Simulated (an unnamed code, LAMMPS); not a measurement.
# Squeezing and shearing glassy B2O3 (130 atoms)

Aim: relax glassy B2O3 (130 atoms), then change its volume and shape to read moduli from the stress.

Program: the unnamed code. Level of theory: Kohn-Sham DFT, r2SCAN, PAW (set soft_2), plane waves. Results are calculated unless marked as measured.

## 1. Set-up

The cell holds 130 atoms: 52 B and 78 O. Cell: a = 11.435 Å, b = 11.435 Å, c = 11.435 Å, α = 90.0°, β = 90.0°, γ = 90.0°. 130 atoms (52 B, 78 O) placed at random at 1.93 g/cm³, melted at 3000 K for 20 ps at fixed volume with the Buckingham and Coulomb pair potential of Guillot and Sator (Geochim. Cosmochim. Acta 71, 1249 (2007)) with the boron terms of Wang et al. (J. Non-Cryst. Solids 498, 294 (2018)). Quenched from 3000 K to 300 K at 20 K/ps and fixed volume, held 10 ps at zero pressure.

Limits known from the start: The quench rate of 20 K/ps is many orders above laboratory rates, so the cell is likely richer in defects and strain than a real sample. The network of bonds at the start is that of the classical potential that made the cell, and needn't be the one that DFT or experiment would give. Sampling is at Γ alone.

## 2. Single point at the start

The forces at the start show how far the geometry lies from a minimum of this functional.

The input, input.yaml:

```yaml
crystal:
  lattice:
    - [11.43473, 0.0, 0.0]
    - [0.0, 11.43473, 0.0]
    - [0.0, 0.0, 11.43473]
  atoms:
    - { symbol: B, position: [0.53157, 0.69807, 0.9428] }
    - { symbol: B, position: [0.41129, 0.26164, 0.58626] }
    - { symbol: B, position: [0.25368, 0.58442, 0.52207] }
    - { symbol: B, position: [0.73033, 0.25483, 0.9131] }
    - { symbol: B, position: [0.14759, 0.15471, 0.22278] }
    - { symbol: B, position: [0.92768, 0.71579, 0.02254] }
    - { symbol: B, position: [0.8754, 0.60417, 0.4288] }
    - { symbol: B, position: [0.73578, 0.30276, 0.37642] }
    - { symbol: B, position: [0.61278, 0.9693, 0.81737] }
    - { symbol: B, position: [0.29434, 0.79631, 0.61311] }
    - { symbol: B, position: [0.80573, 0.47371, 0.87691] }
    - { symbol: B, position: [0.39316, 0.40672, 0.19874] }
    - { symbol: B, position: [0.07799, 0.38628, 0.21321] }
    - { symbol: B, position: [0.6718, 0.41565, 0.17052] }
    - { symbol: B, position: [0.86299, 0.09427, 0.36326] }
    - { symbol: B, position: [0.52931, 0.03542, 0.21778] }
    - { symbol: B, position: [0.00802, 0.37137, 0.94091] }
    - { symbol: B, position: [0.43708, 0.04875, 0.94767] }
    - { symbol: B, position: [0.00376, 0.98661, 0.8044] }
    - { symbol: B, position: [0.14312, 0.80065, 0.35249] }
    - { symbol: B, position: [0.97275, 0.14366, 0.98168] }
    - { symbol: B, position: [0.91886, 0.91823, 0.23024] }
    - { symbol: B, position: [0.57325, 0.81924, 0.15] }
    - { symbol: B, position: [0.19616, 0.37269, 0.58238] }
    - { symbol: B, position: [0.45348, 0.08024, 0.42905] }
    - { symbol: B, position: [0.71159, 0.09662, 0.08614] }
    - { symbol: B, position: [0.10164, 0.01017, 0.40868] }
    - { symbol: B, position: [0.07556, 0.96671, 0.08021] }
    - { symbol: B, position: [0.36462, 0.7729, 0.29825] }
    - { symbol: B, position: [0.26062, 0.67339, 0.89793] }
    - { symbol: B, position: [0.07823, 0.56942, 0.33079] }
    - { symbol: B, position: [0.63415, 0.42428, 0.54829] }
    [... 92 atom lines left out ...]
    - { symbol: O, position: [0.099, 0.32128, 0.63843] }
    - { symbol: O, position: [0.76868, 0.56968, 0.81298] }
    - { symbol: O, position: [0.01343, 0.89694, 0.15765] }
    - { symbol: O, position: [0.96886, 0.26192, 0.97454] }
    - { symbol: O, position: [0.09543, 0.02282, 0.73624] }
    - { symbol: O, position: [0.81487, 0.87275, 0.59238] }
kpoints:
  mp_grid: { grid: [1, 1, 1] }
hamiltonian:
  xc: r2scan
scf:
  occupations: { method: fixed }
output:
  forces: true
```

The run is started by

```console
dft run input.yaml --threads 4 --pin off --max-ram 8192MiB --backend cpu --events-out ev --progress --plain --runs-dir out
```

Numbers of over 12 decimals in the logs are rounded to 6 here.

Output:

```text
[...]
Pseudopotentials: kind: paw
Pseudopotential: B, paw, valence charge 3, recommended cutoff 500 eV (meta_gga), B.paw
Pseudopotential: O, paw, valence charge 6, recommended cutoff 500 eV (meta_gga), O.paw
[... 6 lines on functional and potentials left out ...]
Crystal: 130 atoms, lattice volume = 1495.126 Å³
Basis set: ecut = 500 eV, 37993 PW (Γ), exchange–correlation on 360×360×360 points (64 copies of the dense FFT grid, shifted against one another)
Bands: 442, of which v1, the nominal top of the filled ones, is band 312 counted from 1 (311 counted from 0)
Symmetry: 1 space group operations
Space group: P1 (ITA 1), of the structure as read, at distance tolerance 1.1e-4 Å
k-points: 1
[... 7 lines on functional and potentials left out ...]
Initial density: superposition of atomic densities (neutral atoms: chi_scale 0, normalization atom), corrected by the library's trained network
Initial wavefunctions: pseudopotential atomic-orbital guess
[...]
SCF iter   1: F=—  HF=-52587.002203 eV  |F-HF|=—  |Δ(HF+E_count)|=         —  Δρ=9.02e-3  dr2=1.08e0  dr2_τ=1.34e1  ethr=1.77e-3  ⟨swp⟩=6.0  Hψ=1427  notcnv=0  defer=128
preconditioner: auto → Resta (q_TF=auto, 2.359 Å⁻¹)  ε∞=2.8  [insulator: Δε(μ)=5.754 eV  Ē_g=18.042 eV  n_scr=340 (ndim 8)  ℏωp=24.0 eV  f_vac=0.181  ε∞_Penn≈2.8]
SCF iter   2: F=—  HF=-52591.031815 eV  |F-HF|=—  |Δ(HF+E_count)|=    4.03e0  Δρ=5.22e-3  dr2=2.54e-1  dr2_τ=2.28e-2  ethr=1.73e-4  ⟨swp⟩=3.0  Hψ=767  notcnv=0  defer=128
SCF iter   3: F=—  HF=-52591.003870 eV  |F-HF|=—  |Δ(HF+E_count)|=   2.79e-2  Δρ=1.06e-3  dr2=1.47e-2  dr2_τ=3.67e-3  ethr=4.07e-5  ⟨swp⟩=4.0  Hψ=528  notcnv=0  defer=94
automatic band count: iteration 3 solves 408 bands in place of 442: the levels show a gap, and the empty bands left out lie too high to hold charge; the band table lists the bands solved (type scf.n_extra_bands for more)
SCF iter   4: F=—  HF=-52591.005076 eV  |F-HF|=—  |Δ(HF+E_count)|=   1.21e-3  Δρ=2.85e-4  dr2=7.99e-4  dr2_τ=1.34e-4  ethr=2.35e-6  ⟨swp⟩=3.0  Hψ=631  notcnv=0  defer=94
SCF iter   5: F=—  HF=-52591.005391 eV  |F-HF|=—  |Δ(HF+E_count)|=   3.15e-4  Δρ=1.30e-4  dr2=2.15e-4  dr2_τ=2.61e-5  ethr=1.28e-7  ⟨swp⟩=2.0  Hψ=628  notcnv=0  defer=94
SCF iter   6: F=—  HF=-52591.005476 eV  |F-HF|=—  |Δ(HF+E_count)|=   8.50e-5  Δρ=3.86e-5  dr2=2.53e-5  dr2_τ=1.80e-6  ethr=3.45e-8  ⟨swp⟩=2.0  Hψ=572  notcnv=0  defer=94
SCF iter   7: F=—  HF=-52591.009445 eV  |F-HF|=—  |Δ(HF+E_count)|=   3.97e-3  Δρ=1.35e-5  dr2=2.60e-6  dr2_τ=2.06e-7  ethr=4.06e-9  ⟨swp⟩=2.0  Hψ=719  notcnv=0  defer=94
SCF iter   8: F=—  HF=-52591.009447 eV  |F-HF|=—  |Δ(HF+E_count)|=   1.85e-6  Δρ=7.26e-6  dr2=6.49e-7  dr2_τ=5.98e-8  ethr=4.16e-10  ⟨swp⟩=2.0  Hψ=625  notcnv=0  defer=94
SCF iter   9: F=-52591.009447 eV  HF=-52591.009447 eV  |F-HF|=5.41e-8  |Δ(HF+E_count)|=   1.26e-7  Δρ=1.42e-6  dr2=3.22e-8  dr2_τ=2.60e-9  ethr=1.60e-11  ⟨swp⟩=3.0  Hψ=1383  notcnv=0
SCF 1 converged in 9 iterations: F = -52591.009447 eV  dr2 = 3.22e-8
[...]
SCF converged after 9 iterations
Free energy (F): -52591.009447 eV
Harris-Foulkes:  -52591.009447 eV  (|F-HF|=5.41e-8)
Internal energy: -52591.009447 eV  (E = F + TS)
E sigma→0 (E₀):  -52591.009447 eV
Fermi energy:    1.044944 eV
--- Per-component energies (eV) ---
[...]
Σ components = -52591.009447   (vs F -52591.009447, Δ=0.00e0)
--- Forces (eV/Å), atoms counted from 1 ---
  atom   1  B      0.65306654    -0.70973788     0.59805383
  atom   2  B     -1.83944342     0.12780349     0.80231812
  atom   3  B      2.62128196    -0.05329666     0.35754387
  atom   4  B      1.65976765    -0.63524760    -0.87830567
[...]
atom 130  O     -1.42325559    -0.51507060    -0.36470798
  max |Σ_I F_I| component: 1.47e-4 eV/Å
```

Wall time 21 s (4 threads of AMD EPYC 9R45, shared host); peak memory 4.3 GiB.

The r.m.s. force at the start is 0.87 eV/Å.

## 3. Cell and atoms relaxed

The cell is relaxed with the atoms, since the starting lattice needn't suit this functional.

The input, input.yaml:

```yaml
crystal:
  lattice:
    - [11.43473, 0.0, 0.0]
    - [0.0, 11.43473, 0.0]
    - [0.0, 0.0, 11.43473]
  atoms:
    [... the 130 atom lines of step 2 ...]
kpoints:
  mp_grid: { grid: [1, 1, 1] }
hamiltonian:
  xc: r2scan
scf:
  occupations: { method: fixed }
output:
  forces: true
relax:
  f_tol: 0.05
  max_steps: 150
  cell: {}
```

Output:

```text
[...]
Crystal: 130 atoms, lattice volume = 1495.126 Å³
Basis set: ecut = 500 eV, 37993 PW (Γ), exchange–correlation on 360×360×360 points (64 copies of the dense FFT grid, shifted against one another)
Bands: 442, of which v1, the nominal top of the filled ones, is band 312 counted from 1 (311 counted from 0)
Symmetry: 1 space group operations
[...]
k-points: 1
[...]
SCF iter   1: F=—  HF=-52587.002200 eV  |F-HF|=—  |Δ(HF+E_count)|=         —  Δρ=9.02e-3  dr2=1.08e0  dr2_τ=1.34e1  ethr=1.77e-3  ⟨swp⟩=6.0  Hψ=1427  notcnv=0  defer=128
[...]
SCF iter   9: F=-52591.009447 eV  HF=-52591.009447 eV  |F-HF|=5.41e-8  |Δ(HF+E_count)|=   1.26e-7  Δρ=1.43e-6  dr2=3.22e-8  dr2_τ=2.60e-9  ethr=1.60e-11  ⟨swp⟩=3.0  Hψ=1383  notcnv=0
SCF 1 converged in 9 iterations: F = -52591.009447 eV  dr2 = 3.22e-8
[...]
relax step   1: F+E_penalty+E_count = -52591.00944687 eV  Δ(F+E_penalty+E_count) = +0.000e0 eV  max|allowed force component| = 3.595e0 eV/Å  Δτ_max = 0.0000 Å  P = -13.971 GPa  Ω = 1495.126 Å³  (9 SCF iters, dr2 threshold 1.00e-7 eV, accepted)
[... from here on, the SCF cycles and remarks between the steps are left out ...]
relax step   2: F+E_penalty+E_count = -52601.34696867 eV  Δ(F+E_penalty+E_count) = -1.034e1 eV  max|allowed force component| = 1.767e0 eV/Å  Δτ_max = 0.1945 Å  P = -5.928 GPa  Ω = 1435.383 Å³  energy of the carried Pulay correction = +2.569e-2 eV  (7 SCF iters, dr2 threshold 1.30e-5 eV, accepted)
relax step   3: F+E_penalty+E_count = -52604.51600216 eV  Δ(F+E_penalty+E_count) = -3.169e0 eV  max|allowed force component| = 8.051e-1 eV/Å  Δτ_max = 0.1921 Å  P = +1.348 GPa  Ω = 1392.065 Å³  energy of the carried Pulay correction = +4.498e-2 eV  (8 SCF iters, dr2 threshold 1.30e-5 eV, accepted)
relax step   4: F+E_penalty+E_count = -52605.75910905 eV  Δ(F+E_penalty+E_count) = -1.243e0 eV  max|allowed force component| = 5.476e-1 eV/Å  Δτ_max = 0.2000 Å  P = +0.615 GPa  Ω = 1409.467 Å³  energy of the carried Pulay correction = +3.716e-2 eV  (7 SCF iters, dr2 threshold 1.30e-5 eV, accepted)
relax step   5: F+E_penalty+E_count = -52606.69035802 eV  Δ(F+E_penalty+E_count) = -9.312e-1 eV  max|allowed force component| = 3.032e-1 eV/Å  Δτ_max = 0.2000 Å  P = +0.037 GPa  Ω = 1418.451 Å³  energy of the carried Pulay correction = +3.316e-2 eV  (7 SCF iters, dr2 threshold 1.30e-5 eV, accepted)
relax step   6: F+E_penalty+E_count = -52607.36364813 eV  Δ(F+E_penalty+E_count) = -6.733e-1 eV  max|allowed force component| = 3.123e-1 eV/Å  Δτ_max = 0.2000 Å  P = -0.378 GPa  Ω = 1419.948 Å³  energy of the carried Pulay correction = +3.250e-2 eV  (8 SCF iters, dr2 threshold 5.75e-6 eV, accepted)
relax step   7: F+E_penalty+E_count = -52607.84601633 eV  Δ(F+E_penalty+E_count) = -4.824e-1 eV  max|allowed force component| = 3.515e-1 eV/Å  Δτ_max = 0.2000 Å  P = -0.446 GPa  Ω = 1418.870 Å³  energy of the carried Pulay correction = +3.297e-2 eV  (8 SCF iters, dr2 threshold 6.10e-6 eV, accepted)
relax step   8: F+E_penalty+E_count = -52608.26991626 eV  Δ(F+E_penalty+E_count) = -4.239e-1 eV  max|allowed force component| = 7.591e-1 eV/Å  Δτ_max = 0.1949 Å  P = -0.437 GPa  Ω = 1414.502 Å³  energy of the carried Pulay correction = +3.491e-2 eV  (7 SCF iters, dr2 threshold 7.72e-6 eV, accepted)
relax step   9: F+E_penalty+E_count = -52608.65355106 eV  Δ(F+E_penalty+E_count) = -3.836e-1 eV  max|allowed force component| = 4.550e-1 eV/Å  Δτ_max = 0.2000 Å  P = -0.214 GPa  Ω = 1408.429 Å³  energy of the carried Pulay correction = +3.762e-2 eV  (7 SCF iters, dr2 threshold 1.30e-5 eV, accepted)
relax step  10: F+E_penalty+E_count = -52608.95011260 eV  Δ(F+E_penalty+E_count) = -2.966e-1 eV  max|allowed force component| = 8.958e-2 eV/Å  Δτ_max = 0.2000 Å  P = -0.039 GPa  Ω = 1405.246 Å³  energy of the carried Pulay correction = +3.905e-2 eV  (7 SCF iters, dr2 threshold 1.29e-5 eV, accepted)
relax step  11: F+E_penalty+E_count = -52609.08637091 eV  Δ(F+E_penalty+E_count) = -1.363e-1 eV  max|allowed force component| = 1.062e-1 eV/Å  Δτ_max = 0.2000 Å  P = +0.000 GPa  Ω = 1405.978 Å³  energy of the carried Pulay correction = +3.872e-2 eV  (9 SCF iters, dr2 threshold 5.02e-7 eV, accepted)
relax step  12: F+E_penalty+E_count = -52609.04241542 eV  Δ(F+E_penalty+E_count) = +4.396e-2 eV  max|allowed force component| = 8.844e-1 eV/Å  Δτ_max = 0.1512 Å  P = -0.291 GPa  Ω = 1407.864 Å³  energy of the carried Pulay correction = +3.788e-2 eV  (9 SCF iters, dr2 threshold 7.05e-7 eV, rejected (line search))
relax step  13: F+E_penalty+E_count = -52609.11442010 eV  Δ(F+E_penalty+E_count) = -2.805e-2 eV  max|allowed force component| = 4.711e-2 eV/Å  Δτ_max = 0.0756 Å  P = -0.019 GPa  Ω = 1407.559 Å³  energy of the carried Pulay correction = +3.801e-2 eV  (11 SCF iters, accepted)
relax step  14: F+E_penalty+E_count = -52609.12805747 eV  Δ(F+E_penalty+E_count) = -1.364e-2 eV  max|allowed force component| = 1.440e-1 eV/Å  Δτ_max = 0.0976 Å  P = -0.069 GPa  Ω = 1408.064 Å³  energy of the carried Pulay correction = +3.779e-2 eV  (11 SCF iters, accepted)
[...]
relax step  21: F+E_penalty+E_count = -52609.17127153 eV  Δ(F+E_penalty+E_count) = -9.934e-3 eV  max|allowed force component| = 1.162e-1 eV/Å  Δτ_max = 0.0551 Å  P = -0.132 GPa  Ω = 1416.479 Å³  energy of the carried Pulay correction = +3.404e-2 eV  (7 SCF iters, dr2 threshold 9.39e-7 eV, accepted)
relax step  22: F+E_penalty+E_count = -52609.16037016 eV  Δ(F+E_penalty+E_count) = +1.090e-2 eV  max|allowed force component| = 2.541e-1 eV/Å  Δτ_max = 0.0826 Å  P = +0.297 GPa  Ω = 1413.652 Å³  energy of the carried Pulay correction = +3.529e-2 eV  (8 SCF iters, dr2 threshold 8.44e-7 eV, rejected (line search))
relax step  23: F+E_penalty+E_count = -52609.18450017 eV  Δ(F+E_penalty+E_count) = -1.323e-2 eV  max|allowed force component| = 3.827e-2 eV/Å  Δτ_max = 0.0413 Å  P = -0.050 GPa  Ω = 1416.611 Å³  energy of the carried Pulay correction = +3.398e-2 eV  (11 SCF iters, accepted)
relax step  24: F+E_penalty+E_count = -52609.19595053 eV  Δ(F+E_penalty+E_count) = -1.145e-2 eV  max|allowed force component| = 1.161e-1 eV/Å  Δτ_max = 0.0976 Å  P = -0.121 GPa  Ω = 1417.317 Å³  energy of the carried Pulay correction = +3.366e-2 eV  (10 SCF iters, dr2 threshold 1.01e-8 eV, accepted)
relax step  25: F+E_penalty+E_count = -52609.19620227 eV  Δ(F+E_penalty+E_count) = -2.517e-4 eV  max|allowed force component| = 2.269e-1 eV/Å  Δτ_max = 0.1464 Å  P = -0.076 GPa  Ω = 1417.055 Å³  energy of the carried Pulay correction = +3.378e-2 eV  (8 SCF iters, dr2 threshold 8.43e-7 eV, accepted)
relax step  26: F+E_penalty+E_count = -52609.21075937 eV  Δ(F+E_penalty+E_count) = -1.456e-2 eV  max|allowed force component| = 8.284e-2 eV/Å  Δτ_max = 0.0254 Å  P = +0.008 GPa  Ω = 1416.691 Å³  energy of the carried Pulay correction = +3.394e-2 eV  (6 SCF iters, dr2 threshold 3.22e-6 eV, accepted)
relax step  27: F+E_penalty+E_count = -52609.21025734 eV  Δ(F+E_penalty+E_count) = +5.020e-4 eV  max|allowed force component| = 9.753e-2 eV/Å  Δτ_max = 0.1937 Å  P = -0.005 GPa  Ω = 1417.742 Å³  energy of the carried Pulay correction = +3.347e-2 eV  (9 SCF iters, dr2 threshold 4.29e-7 eV, rejected (line search))
relax step  28: F+E_penalty+E_count = -52609.22397917 eV  Δ(F+E_penalty+E_count) = -1.322e-2 eV  max|allowed force component| = 7.766e-2 eV/Å  Δτ_max = 0.0935 Å  P = +0.000 GPa  Ω = 1417.711 Å³  energy of the carried Pulay correction = +3.349e-2 eV  (10 SCF iters, accepted)
relax step  29: F+E_penalty+E_count = -52609.22310658 eV  Δ(F+E_penalty+E_count) = +8.726e-4 eV  max|allowed force component| = 1.480e-1 eV/Å  Δτ_max = 0.0588 Å  P = -0.044 GPa  Ω = 1417.880 Å³  energy of the carried Pulay correction = +3.341e-2 eV  (8 SCF iters, dr2 threshold 3.77e-7 eV, rejected (line search))
relax step  30: F+E_penalty+E_count = -52609.22758713 eV  Δ(F+E_penalty+E_count) = -3.608e-3 eV  max|allowed force component| = 6.698e-2 eV/Å  Δτ_max = 0.0273 Å  P = +0.017 GPa  Ω = 1417.934 Å³  energy of the carried Pulay correction = +3.339e-2 eV  (10 SCF iters, accepted)
relax step  31: F+E_penalty+E_count = -52609.23231722 eV  Δ(F+E_penalty+E_count) = -4.730e-3 eV  max|allowed force component| = 2.486e-2 eV/Å  Δτ_max = 0.0500 Å  P = -0.014 GPa  Ω = 1419.050 Å³  energy of the carried Pulay correction = +3.289e-2 eV  (8 SCF iters, dr2 threshold 2.80e-7 eV, accepted)
relax step  32: F+E_penalty+E_count = -52609.18427020 eV  Δ(F+E_penalty+E_count) = +4.805e-2 eV  max|allowed force component| = 2.459e-2 eV/Å  Δτ_max = 0.0000 Å  P = +0.024 GPa  Ω = 1419.050 Å³  stress off target by 3.95e-2 GPa  SCF on the basis re-selected at this cell (its energy is not comparable with the rows above)  (7 SCF iters)
basis re-selected at this cell: Δ(F+E_penalty+E_count) = +4.805e-2 eV, ΔP = +0.039 GPa vs the last step (what re-selecting the basis moved, of the pressure what is left beyond the Pulay correction that the steps carried, after the strain that the cell walked since its last selection, [...]
SCF converged after 7 iterations
Free energy (F): -52609.184270 eV
[...]
Internal energy: -52609.184270 eV  (E = F + TS)
E sigma→0 (E₀):  -52609.184270 eV
Fermi energy:    0.995433 eV
[...]
--- Forces (eV/Å), atoms counted from 1 ---
  atom   1  B      0.00095227    -0.00127152     0.00028372
  atom   2  B     -0.00458917     0.00726958     0.00588205
  atom   3  B      0.00615692     0.01044288    -0.00521156
  atom   4  B      0.00729174    -0.00073351    -0.00736287
  atom   5  B     -0.00542729     0.00511639    -0.00163840
  atom   6  B      0.01389777     0.00843116    -0.00074041
  atom   7  B      0.01750463    -0.00160232    -0.00377062
  atom   8  B     -0.00248125     0.00398774    -0.00031897
  atom   9  B     -0.00694316    -0.00245130    -0.00006920
  atom  10  B     -0.00341869     0.00176879     0.02458900
  atom  11  B     -0.00055177    -0.00013047    -0.00002475
  atom  12  B      0.00153885     0.00050384    -0.00132073
  atom  13  B     -0.00344371     0.00358048    -0.00672593
  atom  14  B      0.00741373    -0.00171064     0.00150412
[...]
atom 129  O      0.00933541    -0.01135928    -0.01762037
  atom 130  O     -0.00483071    -0.00147297     0.00288684
  max |Σ_I F_I| component: 6.75e-5 eV/Å
--- Stress (GPa, compression-positive) ---
        0.027870      -0.000463      -0.007944
       -0.000454       0.014220      -0.009027
       -0.007954      -0.009018       0.031027
  P = ⅓ Tr σ = 0.0244 GPa (0.244 kbar)
--- Relaxed structure (31 steps of the walk, 26 accepted, 1 SCFs on fresh bases) ---
  F+E_penalty+E_count = -52609.18427020 eV   max|allowed force component| = 2.459e-2 eV/Å   (the final SCF, on the basis selected at the relaxed cell)
  cell:  # Å, volume = 1419.0499 Å³
    - [12.090322, 0.291675, -0.115305]
    - [0.291675, 10.709313, -0.097393]
    - [-0.115305, -0.097393, 10.968829]
  atoms:
    - { symbol: B, position: [0.520670, 0.693059, 0.989600] }
    - { symbol: B, position: [0.411506, 0.257305, 0.623223] }
    - { symbol: B, position: [0.279866, 0.528730, 0.553803] }
    - { symbol: B, position: [0.763435, 0.242545, 0.870308] }
[...]
- { symbol: O, position: [0.783042, 0.890799, 0.615205] }
```

It took 11 min on 4 threads; peak memory 4.2 GiB; 42 min of CPU time.

The relaxation converged after 31 steps, with a largest force component of 0.025 eV/Å.

(Continued in part 2 of 3.)

[Logs are printed without paths, hosts, clocks, repeated set-up lines and the standing remarks that a program may print on its own settings, such as how far it seeks lower states.]

[Hosts, paths, dates, database ids (printed as entryN), source tags and the programs' standing remarks are cut or masked in the printed files.]
